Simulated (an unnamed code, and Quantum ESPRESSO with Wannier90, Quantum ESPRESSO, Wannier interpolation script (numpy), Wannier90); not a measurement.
## FeNi: Hall conductivities by two programs

Aim: run one cell of FeNi through two programs and see how far the Hall conductivities agree.

Calculated with the unnamed code, and Quantum ESPRESSO with Wannier90; PBE, plane waves, spinors with spin–orbit coupling; Wannier interpolation.

Most raw output is cut from this account.

### Step 1. Set-up

Symmetry: P4/mmm, No. 123, tetragonal system. Conventional cell: a = 2.533 Å, b = 2.533 Å, c = 3.582 Å, α = 90.00°, β = 90.00°, γ = 90.00°. Nearest to Fe lie 8 Ni at 2.53 Å and 4 Fe at 2.53 Å. Ni has 8 Fe at 2.53 Å and 4 Ni at 2.53 Å nearest. Farther neighbours are not listed.

The cell is taken from the Crystallography Open Database. 

### Step 2. SCF on spinors, the unnamed code

Anomalous and spin Hall currents need spin–orbit coupling here, so the states are spinors from the start. The run fixes the density and the energy scale for the windows of the Wannier step. With the coupling on, the direction of the moments lowers the symmetry and decides which components may be finite. A path through the zone is solved too, as a test for the model.

Starting order: parallel moments, majority spin along (0.00, 0.00, 1.00).

File input.yaml:

```yaml
crystal:
  lattice:
    - [2.533, 0.0, 0.0]
    - [0.0, 2.533, 0.0]
    - [0.0, 0.0, 3.582]
  atoms:
    - { symbol: Fe, position: [0.0, 0.0, 0.0], spin: 2.8, spin_axis: [0.0, 0.0, 1.0] }
    - { symbol: Ni, position: [0.5, 0.5, 0.5], spin: 0.8, spin_axis: [0.0, 0.0, 1.0] }
kpoints:
  mp_grid: { grid: [8, 8, 6] }
  band_path:
    path:
      - [0.0, 0.0, 0.0]
      - [0.0, 0.5, 0.0]
      - [0.5, 0.5, 0.0]
      - [0.0, 0.0, 0.0]
      - [0.0, 0.0, 0.5]
      - [0.0, 0.5, 0.5]
    npoints: 15
scf:
  occupations: { method: fermi_dirac, width: 0.05 }
  n_extra_bands: 20
  max_iter: 120
hamiltonian:
  xc: pbe
  pseudopotentials: { kind: nc_fr }
magnetization:
  noncollinear: true
  spin_orbit: true
basis:
  ecutwfc: 1070.0
output:
  write_bands: true
  eigenvalues: true
checkpoint:
  write: ck
```

Run with:

```bash
$ dft run input.yaml --threads 4 --pin off --max-ram 8192MiB --backend cpu --events-out ev --progress --plain --runs-dir out
```

It took 18 s on 4 threads of Intel Xeon 6975P-C (Granite Rapids), shared host; peak memory 0.75 GiB; 67 s of CPU time.

Numbers from this step:

* Fermi energy: 18.00 eV
* magnetization: 3.397 μB

The run ends ferromagnetic, in the typed pattern.

The cutoff lies under the one recommended for these potentials, to save time; total energies need not be converged at it.

### Step 3. Wannier functions

Hall sums need up to millions of k-points, far too many to solve directly. Wannier functions carry the Hamiltonian from a coarse mesh to any point. States in the frozen window are kept exactly on the mesh, and the wide outer window gives the s and p orbitals states to project on.

Trial orbitals: Fe 4s, Fe 4p, Fe 3d, Ni 4s, Ni 4p and Ni 3d (36 spinor functions). The windows are counted from the Fermi energy of the run before: outer to 48.0 eV above it, frozen to 3.0 eV.

input.yaml, the sections that differ from step 2:

```yaml
kpoints:
  mp_grid: { grid: [8, 8, 6] }
checkpoint:
  read: ck
  post_process_only: true
output:
  wannier:
    kmesh: [5, 5, 4]
    projections:
      - { species: Fe, l: s, shell: 4 }
      - { species: Fe, l: p, shell: 4 }
      - { species: Fe, l: d, shell: 3 }
      - { species: Ni, l: s, shell: 4 }
      - { species: Ni, l: p, shell: 4 }
      - { species: Ni, l: d, shell: 3 }
    seedname: w
    disentanglement:
      window: [9.1, 66.0]
      frozen_window: [9.1, 21.0]
      conv_tol: 1.0e-07
      mix: 1.0
    minimise: true
    conv_tol: 1.0e-05
    max_iter: 1500
    write_tb: true
    ahc: { kmesh: [20, 20, 16], sigma_tolerance_s_per_cm: 10.0 }
# crystal, scf, hamiltonian, magnetization, basis: as in step 2
```

Elapsed: 62 s, on 4 threads; peak memory 1.2 GiB; 3.9 min of CPU time.

This step gave:

```yaml
gauge_invariant_spread: 19.83 Å²
total_spread: 25.31 Å²
line_searches_of_the_spread: 68
subspace_iterations: 53
mean_miss_of_frozen_states_between_mesh_points: 0.006576 eV
```

The run warns that some states missed the solver's threshold; the test on the path below shows whether that reached the model.

### Step 4. Interpolation on dense meshes

Now the model is summed over the zone. Several meshes show the convergence; the finer ones use the symmetry of the state to skip equivalent points.

A script picks the subspace from the projections, lowers the spread by a short descent, and takes spin and orbital operators from the orthonormalised projections. Pairs of states closer than 0.02 eV are damped in the spin and orbital sums (the key broadening serves the optics alone). Meshes are rounded to multiples of the Wannier mesh, and the results are averaged over the point group, which imposes its zeros and equalities. The tops of the windows are set anew from the energies on the Wannier mesh. Vectors are given as (σ_yz, σ_zx, σ_xy). The axis is that of the majority spin, which the programs print as a positive magnetization (up less down electrons); the magnetic moment of electrons points against their spin, so papers that count along it give the other sign.

File berry.in:

```
seed = w
model = projections
fermi_energy = 18.00445
temperature = 300
threads = 4
electrons = 18
moments = -0.000 -0.000 2.657  -0.000 0.000 0.724
meshes = 30 30 24  65 65 52  95 95 76
reduce_mesh = true
outer_window = 9.1 64.36
frozen_window = 9.1 21.00
subspace_iterations = 15
spread_steps = 150
start = atomic
broadening = 0.2
plane = -0.5 -0.0 -0.5  1 0 0  0 0 1
plane_points = 61
node_window = 0.2
node_mesh = 14
tight_binding_limit = true
bands_file = bands.tsv
path = 0 0 0  0 0.5 0  0.5 0.5 0  0 0 0  0 0 0.5  0 0.5 0.5
check_window = 1.5
```

Run with:

```bash
$ python berry.py berry.in
```

Elapsed: 99 s, on 4 threads; peak memory 0.43 GiB.

Counting electrons on the dense mesh moves the Fermi energy by +63 meV from the typed one; the mesh and smearing of the self-consistent run and the miss of the model all enter. All sums of the script use the moved value.

The model follows the run's bands within 1.5 eV of the Fermi energy to 14 meV r.m.s. and 107 meV at worst, inside the 50 and 400 meV that were set as limits.

On the meshes from coarse to fine the Hall conductivity along the spin axis at 300 K reads -97, -144 and -147 S/cm. The last step changes it by about 3 %.

On the meshes from coarse to fine the spin Hall component z:xy at 300 K reads 122, 115 and 116 (hbar/e) S/cm. The last step changes it by under 1 %, so at the Fermi energy the sum has settled for this model.

T = 300 K, mesh [95, 95, 76]. Anomalous Hall conductivity, xy against shift of the Fermi energy, zero at the neutral filling:

shift of the Fermi energy (eV), anomalous Hall conductivity, xy (S/cm) and a bar from the least value:
```
    -1.50        -22 #########################
    -1.40        632 ##############################
    -1.30        399 ############################
    -1.20       -381 ######################
    -1.10      -2419 #####
    -1.00      -3051 
    -0.90      -2562 ####
    -0.80      -1702 ###########
    -0.65       -757 ###################
    -0.55       -779 ###################
    -0.45       -748 ###################
    -0.35       -489 #####################
    -0.25       -323 ######################
    -0.15       -238 #######################
    -0.05       -168 #######################
     0.00       -147 ########################
     0.05       -134 ########################
     0.15        -92 ########################
     0.25        -76 ########################
     0.35        -15 #########################
     0.45        131 ##########################
     0.55        311 ###########################
     0.65        415 ############################
     0.80        426 ############################
     0.90        226 ###########################
     1.00       -170 #######################
     1.10        228 ###########################
     1.20        483 #############################
     1.30         80 ##########################
     1.40       -324 ######################
     1.50         -4 #########################
```

T = 300 K, mesh [95, 95, 76]. Spin Hall conductivity, z:xy against shift of the Fermi energy, zero at the neutral filling:

shift of the Fermi energy (eV), spin Hall conductivity, z:xy ((hbar/e) S/cm) and a bar from the least value:
```
    -1.50       -328 
    -1.40         96 #########
    -1.35        292 #############
    -1.25        427 ################
    -1.20        582 ####################
    -1.10       1060 ##############################
    -1.00        828 #########################
    -0.95        584 ####################
    -0.85        577 ####################
    -0.75        560 ###################
    -0.70        468 #################
    -0.60        295 #############
    -0.55        225 ############
    -0.45        184 ###########
    -0.35        182 ###########
    -0.30        169 ###########
    -0.20        142 ##########
    -0.10        128 ##########
    -0.05        122 ##########
     0.00        116 ##########
     0.05        110 #########
     0.10        105 #########
     0.20         92 #########
     0.30         81 #########
     0.35         80 #########
     0.45        105 #########
     0.55        198 ###########
     0.60        239 ############
     0.70        350 ###############
     0.75        382 ###############
     0.85        276 #############
     0.95         43 ########
     1.00        -38 ######
     1.10        141 ##########
     1.20        266 #############
     1.25        194 ###########
     1.35        -21 #######
     1.40        -72 ######
     1.50         30 ########
```

### Step 5. The state with spin–orbit coupling, Quantum ESPRESSO

The second program starts from the same cell and the same pattern of moments (typed as fractions of the valence charge, somewhat larger).

Starting order: parallel moments, majority spin along (0.00, 0.00, 1.00).

File scf.in:

```
&control
  calculation = 'scf', prefix = 'w', outdir = './tmp', pseudo_dir = './pseudo'
/
&system
  ibrav = 0, nat = 2, ntyp = 2
  ecutwfc = 83
  occupations = 'smearing', smearing = 'fd', degauss = 0.003675
  nbnd = 55
  noncolin = .true., lspinorb = .true.
  starting_magnetization(1) = 0.262, angle1(1) = 0.0000, angle2(1) = 0.0000
  starting_magnetization(2) = 0.067, angle1(2) = 0.0000, angle2(2) = 0.0000
/
&electrons
  conv_thr = 1e-09, mixing_beta = 0.4, mixing_mode = 'plain', electron_maxstep = 100
/
CELL_PARAMETERS angstrom
 2.53300000 0.00000000 0.00000000
 0.00000000 2.53300000 0.00000000
 0.00000000 0.00000000 3.58200000
ATOMIC_SPECIES
 Fe 1.0 Fe.upf
 Ni 1.0 Ni.upf
ATOMIC_POSITIONS crystal
 Fe 0.00000000 0.00000000 0.00000000
 Ni 0.50000000 0.50000000 0.50000000
K_POINTS automatic
 8 8 6 0 0 0
```

Run with:

```bash
$ OMP_NUM_THREADS=1 mpirun -n 4 pw.x -nk 4 -in scf.in > scf.out
```

Numbers from this step:

| Quantity | Value |
| --- | --- |
| Fermi energy | 18.01 eV |
| magnetization | 0, 0, 3.4 μB |
| absolute magnetization | 3.71 μB |

The run ends ferromagnetic, in the typed pattern.

### Step 6. States on the Wannier mesh

This interface needs every point of a uniform mesh, without symmetry, and many empty states for the outer window.

File nscf.in:

```
&control
  calculation = 'nscf', prefix = 'w', outdir = './tmp', pseudo_dir = './pseudo', verbosity = 'low'
/
&system
  ibrav = 0, nat = 2, ntyp = 2
  ecutwfc = 83
  occupations = 'smearing', smearing = 'fd', degauss = 0.003675
  nbnd = 90
  noncolin = .true., lspinorb = .true.
  starting_magnetization(1) = 0.262, angle1(1) = 0.0000, angle2(1) = 0.0000
  starting_magnetization(2) = 0.067, angle1(2) = 0.0000, angle2(2) = 0.0000
  nosym = .true., noinv = .true.
/
&electrons
  conv_thr = 1e-09, mixing_beta = 0.4, mixing_mode = 'plain', electron_maxstep = 100, diago_full_acc = .true.
/
CELL_PARAMETERS angstrom
 2.53300000 0.00000000 0.00000000
 0.00000000 2.53300000 0.00000000
 0.00000000 0.00000000 3.58200000
ATOMIC_SPECIES
 Fe 1.0 Fe.upf
 Ni 1.0 Ni.upf
ATOMIC_POSITIONS crystal
 Fe 0.00000000 0.00000000 0.00000000
 Ni 0.50000000 0.50000000 0.50000000
K_POINTS crystal
100
 0.0000000000 0.0000000000 0.0000000000 0.01000000
 0.0000000000 0.0000000000 0.2500000000 0.01000000
 0.0000000000 0.0000000000 0.5000000000 0.01000000
 ... (the rest of the uniform mesh)
```

Run with:

```bash
$ OMP_NUM_THREADS=1 mpirun -n 4 pw.x -nk 4 -in nscf.in > nscf.out
```

### Step 7. Overlaps, projections and spin matrices

Overlaps between neighbouring points give spreads and the position operator; the spin matrices serve the spin current.

File pw2wan.in:

```
&inputpp
  outdir = './tmp', prefix = 'w', seedname = 'w'
  write_mmn = .true., write_amn = .true., write_spn = .true., spn_formatted = .true.
/
```

Run with:

```bash
$ OMP_NUM_THREADS=1 mpirun -n 4 pw2wannier90.x -in pw2wan.in > pw2wannier90.out
```

### Step 8. Subspace and localisation

Wannier90 first disentangles the subspace, then fixes the gauge.

File w.win:

```
num_wann = 36
num_bands = 74
exclude_bands = 1-16
dis_win_max = 69.99
dis_froz_max = 21.01
dis_num_iter = 200
dis_conv_tol = 1e-7
dis_mix_ratio = 0.8
num_iter = 200
conv_tol = 1e-6
conv_window = 4
num_print_cycles = 50
guiding_centres = true
spinors = true
spn_formatted = true
write_u_matrices = true
begin projections
f=0.000000,0.000000,0.000000:s;p;d
f=0.500000,0.500000,0.500000:s;p;d
end projections
begin unit_cell_cart
ang
 2.53300000 0.00000000 0.00000000
 0.00000000 2.53300000 0.00000000
 0.00000000 0.00000000 3.58200000
end unit_cell_cart
begin atoms_frac
Fe 0.00000000 0.00000000 0.00000000
Ni 0.50000000 0.50000000 0.50000000
end atoms_frac
mp_grid = 5 5 4
begin kpoints
 0.0000000000 0.0000000000 0.0000000000
 0.0000000000 0.0000000000 0.2500000000
 0.0000000000 0.0000000000 0.5000000000
 ... (the rest of the uniform mesh)
end kpoints
```

Run with:

```bash
$ OMP_NUM_THREADS=1 mpirun -n 4 wannier90.x w > wannier90.out
```

Read from the output:

```
gauge-invariant spread : 18.64 Å²
diagonal spread        : 0.006122 Å²
off-diagonal spread    : 5.497 Å²
total spread           : 24.14 Å²
```

Interpolated by postw90 (geninterp) along a path through the zone, the model misses the run's bands near the Fermi energy by 19 meV r.m.s. (174 meV at most).

### Step 9. Berry-phase sums

The same sums are made on Wannier90's model.

A script takes Wannier90's subspace and gauge as they are, with no iterations of its own, and reads the exact spin matrices. Pairs of states closer than 0.02 eV are damped in the spin and orbital sums (the key broadening serves the optics alone). Meshes are rounded to multiples of the Wannier mesh, and the results are averaged over the point group, which imposes its zeros and equalities. Vectors are given as (σ_yz, σ_zx, σ_xy). The axis is that of the majority spin, which the programs print as a positive magnetization (up less down electrons); the magnetic moment of electrons points against their spin, so papers that count along it give the other sign.

File berry.in:

```
seed = w
model = wannier90
reduce_mesh = true
fermi_energy = 18.00524
temperature = 300
threads = 4
electrons = 18
moments = 0.000 0.000 2.785  0.000 0.000 0.711
meshes = 30 30 24  65 65 52  95 95 76
outer_window = 9.05 69.99
frozen_window = 9.05 21.01
broadening = 0.05
plane = -0.5 -0.0 -0.5  1 0 0  0 0 1
plane_points = 61
node_window = 0.2
node_mesh = 14
```

Run with:

```bash
$ python berry.py berry.in
```

It took 80 s on 4 threads; peak memory 0.46 GiB; 4.6 min of CPU time.

Counting electrons on the dense mesh moves the Fermi energy by +58 meV from the typed one; the mesh and smearing of the self-consistent run and the miss of the model all enter. All sums of the script use the moved value.

The model follows the run's bands within 1.5 eV of the Fermi energy to 19 meV r.m.s. and 174 meV at worst, inside the 50 and 400 meV that were set as limits.

On the meshes from coarse to fine the Hall conductivity along the spin axis at 300 K reads -118, -147 and -171 S/cm. The last step changes it by about 14 %, so the sum is not converged.

On the meshes from coarse to fine the spin Hall component z:xy at 300 K reads 127, 109 and 109 (hbar/e) S/cm. The last step changes it by under 1 %.

### Step 10. The two chains compared

Potentials: norm-conserving in the unnamed code, norm-conserving in Quantum ESPRESSO (the same PseudoDojo files). Cutoffs 1070 and 1129.3 eV, self-consistent meshes 8×8×6 and 8×8×6, smearing 0.05 and 0.05 eV.

| quantity | unnamed code | Quantum ESPRESSO |
| --- | --- | --- |
| Hall conductivity along the spin axis (S/cm) | -147 | -171 |
| spin Hall conductivity ((hbar/e) S/cm) | 116 | 109 |
| miss along the path near the Fermi energy, r.m.s. (eV) | 0.01426 | 0.0188 |

The runs together. Anomalous Hall conductivity against shift of the Fermi energy, zero at the neutral filling:

| shift of the Fermi energy (eV) | unnamed code (S/cm) | Quantum ESPRESSO (S/cm) |
| --- | --- | --- |
| -1.50 | -22 | -55.8 |
| -1.35 | 599 | 627 |
| -1.20 | -381 | -360 |
| -1.05 | -3094 | -3109 |
| -0.95 | -2737 | -2716 |
| -0.80 | -1702 | -1694 |
| -0.65 | -757 | -748 |
| -0.50 | -762 | -856 |
| -0.35 | -489 | -574 |
| -0.20 | -274 | -260 |
| -0.05 | -168 | -180 |
| 0.00 | -147 | -170 |
| 0.05 | -134 | -162 |
| 0.20 | -78.8 | -92.5 |
| 0.35 | -14.8 | -45 |
| 0.50 | 253 | 183 |
| 0.65 | 415 | 413 |
| 0.80 | 426 | 445 |
| 0.95 | 2.6 | 8.5 |
| 1.05 | -85.1 | -27.8 |
| 1.20 | 483 | 500 |
| 1.35 | -198 | -211 |
| 1.50 | -3.6 | 16.4 |

### Step 11. What came out

| Quantity | Value |
| --- | --- |
| Hall conductivity along the spin axis, the unnamed code | -147 S/cm |
| Hall conductivity along the spin axis, Quantum ESPRESSO | -171 S/cm |
| spin Hall conductivity, the unnamed code | 116 (hbar/e) S/cm |
| spin Hall conductivity, Quantum ESPRESSO | 109 (hbar/e) S/cm |

In words: The Hall conductivities, -147 and -171, differ by 14 % of the larger, about the size of the last mesh step (23). The spin Hall conductivities, 116 and 109, differ by 6.0 % of the larger. In doubt for the unnamed code: the spin Hall value (on the coarsest mesh the averaging over the point group removed a part that isn't small against it). A shift of the Fermi energy by ±0.1 eV moves the largest component of the unnamed-code model between -202 and -114 S/cm, so doping, disorder or another functional can change it much. Leaving out the off-diagonal position elements (the tight-binding limit) moves the Hall vector by 4.0 %. The Nernst value follows the slope of the Hall curve: the Mott formula on that slope gives -0.25 A/(m K) against -0.23 from the full integral. In doubt for Quantum ESPRESSO: the Hall value (not converged in the mesh) and the spin Hall value (on the coarsest mesh the averaging over the point group removed a part that isn't small against it). Over the scan the two curves (xy) lie furthest apart at a shift of -0.40 eV (-653 against -796), which is 4.6 % of the larger curve's peak. Both models are summed by one script on like meshes, so this tests the states and the Wannier functions, not the sum. The spin operators differ too: projected for the unnamed code, exact for Quantum ESPRESSO. postw90, at 0 K, on coarse meshes and at the typed Fermi energy (-58 meV from the one used above), gives a Hall vector of (-10, -16, -146) S/cm on 25×25×20 and a spin Hall component z:xy of 69.5 on 25×25×20; sums at 0 K on such meshes scatter, so these are rough checks. The self-consistent runs give net moments of 3.40 and 3.40 μB a cell. In the results only the spin Hall component with the spin along the moments is given; where spin–orbit splittings are small, it also hangs on the damping of close pairs (0.02 eV here). Only the intrinsic part is computed; wherever there are carriers, scattering adds side-jump and skew parts of either sign. The typed magnetic state was kept; it was not shown to be the lowest, and a real sample may order otherwise.

[Logs and program files are shortened in this print: banners, set-up blocks, solver, clock and traceback lines can be left out without a mark of their own.]

[Logs are printed without paths, hosts, clocks, repeated set-up lines and the standing remarks that a program may print on its own settings, such as how far it seeks lower states.]

[Hosts, paths, dates, database ids (printed as entryN), source tags and the programs' standing remarks are cut or masked in the printed files.]

[Where a cell is said to come from a database of computed structures, the database is the Materials Project.]

[Lattice constants of own cells that a recipe calls measured were typed without a cited source.]

[This study's Quantum ESPRESSO runs used version 7.5.]
